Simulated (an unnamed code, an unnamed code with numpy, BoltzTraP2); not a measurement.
# TlBiSe2: hole mobility, acoustic against temperature, fitted and tested on a withheld row

System: TlBiSe2, 1 Tl, 1 Bi and 2 Se in the cell, space group R-3m. Cell as run: a = 7.651, b = 7.651, c = 7.651 Å, angles 31.9, 31.9, 31.9°, 4 atoms. From the study “TlBiSe2: polar coupling, polarons and model mobilities”.

Method: DFT LDA, scalar-relativistic, plane waves, PAW (unnamed code). Settings shared by all rows: cutoff 420 eV. The relaxation-time mobilities include in-scattering, computed again from the inputs after a first pass without it. The continuum model cannot tell whether a carrier traps itself on a few atoms, as holes do in many halides and oxides. Two models stand side by side: the polaron model dresses the carrier and counts polar modes alone, while the relaxation-time model keeps the bare mass and adds acoustic and impurity scattering, so their mobilities need not agree. Hellwarth's formula also reads low where kT is well under the phonon energy, by about 3kT/2ħω. These are closed-form models on parabolic, isotropic bands, good for trends.

Models at n = N_ionised = 1e16 cm^-3; no intervalley or optical deformation scattering.

Results; the value marked ? is withheld:

```
temperature (K)  hole mobility, acoustic (cm²/Vs)
            100                            195000
            150                            106000
            200                                 ?
            300                             37700
            400                             24500
            500                             17500
            700                             10600
```

**Question.** Fit the rows given and predict the hole mobility, acoustic at temperature = 200 K.

**Law.** Phonon-limited mobilities often follow a power of the temperature over a limited range, a straight line of ln μ against ln T. Only rows from 200 K up are used. In symbols, ln μ = c0 + c1 ln T, with hole mobility, acoustic in cm²/Vs.

**Fit.** Least squares on 4 rows: the means are 6.11525 for ln T and 9.9206 for ln μ; the sums about the means are Sxx = 0.384441 and Sxy = -0.575911. So c1 = Sxy/Sxx = -1.498 and c0 = 9.9206 − c1 × 6.11525 = 19.082.

```
temperature (K)    ln T     ln μ  computed      fit  computed − fit
            300  5.7038  10.5374     37700  37711.0           -11.0
            400  5.9915  10.1064     24500  24507.5            -7.5
            500  6.2146   9.7700     17500  17545.1           -45.1
            700  6.5511   9.2686     10600  10598.3             1.7
```

The exponent is c1 = -1.5, so μ goes as T^-1.5 over this range. This recovers the T^(−3/2) law that the deformation-potential formula has built in.

**Prediction.** At temperature = 200 K, ln T = 5.2983, the fit gives ln μ = 11.1451, so the law predicts 69227.0 cm²/Vs. The computed value is 69200 cm²/Vs, 27.0 below the prediction (under 0.1 % of it). The row lies beyond the fitted rows, so this is an extrapolation.

Wall times in the study that this comes from, which may hold more runs than are used here (LDA, TlBiSe2, 4 atoms), all on 2 threads of AMD EPYC 9R45 (Zen 5), shared host:

| program | run | k-mesh | cutoff | dense mesh | runs | wall time |
| --- | --- | --- | --- | --- | --- | --- |
| unnamed code | SCF | 6×6×6 | 420 eV | – | 1 | 1.2 s |
| unnamed code | cell relaxation | 12×12×12 | 420 eV | – | 2 | 12 to 47 s each |
| unnamed code | SCF, dense-mesh levels and bands, from a saved state | 12×12×12 | 420 eV | 18×18×18 | 1 | 16 s |
| unnamed code | SCF and states at listed k-points, from a saved state | 12×12×12 | 420 eV | – | 1 | 8.7 s |
| BoltzTraP2 | BoltzTraP2 interpolation and integration | – | – | 18×18×18 | 1 | 5.6 s |
| unnamed code | relaxation of atoms and states at listed k-points | 9×9×9 | 420 eV | – | 6 | 10 to 21 s each |
| unnamed code | DFPT phonons | 12×12×12 | 420 eV | – | 1 | 19 min |

[Launcher and loader lines and one remark on files are left out of these logs.]

[Logs are printed without paths, hosts, clocks, repeated set-up lines and the standing remarks that a program may print on its own settings, such as how far it seeks lower states.]

[Hosts, paths, dates, database ids (printed as entryN), source tags and the programs' standing remarks are cut or masked in the printed files.]
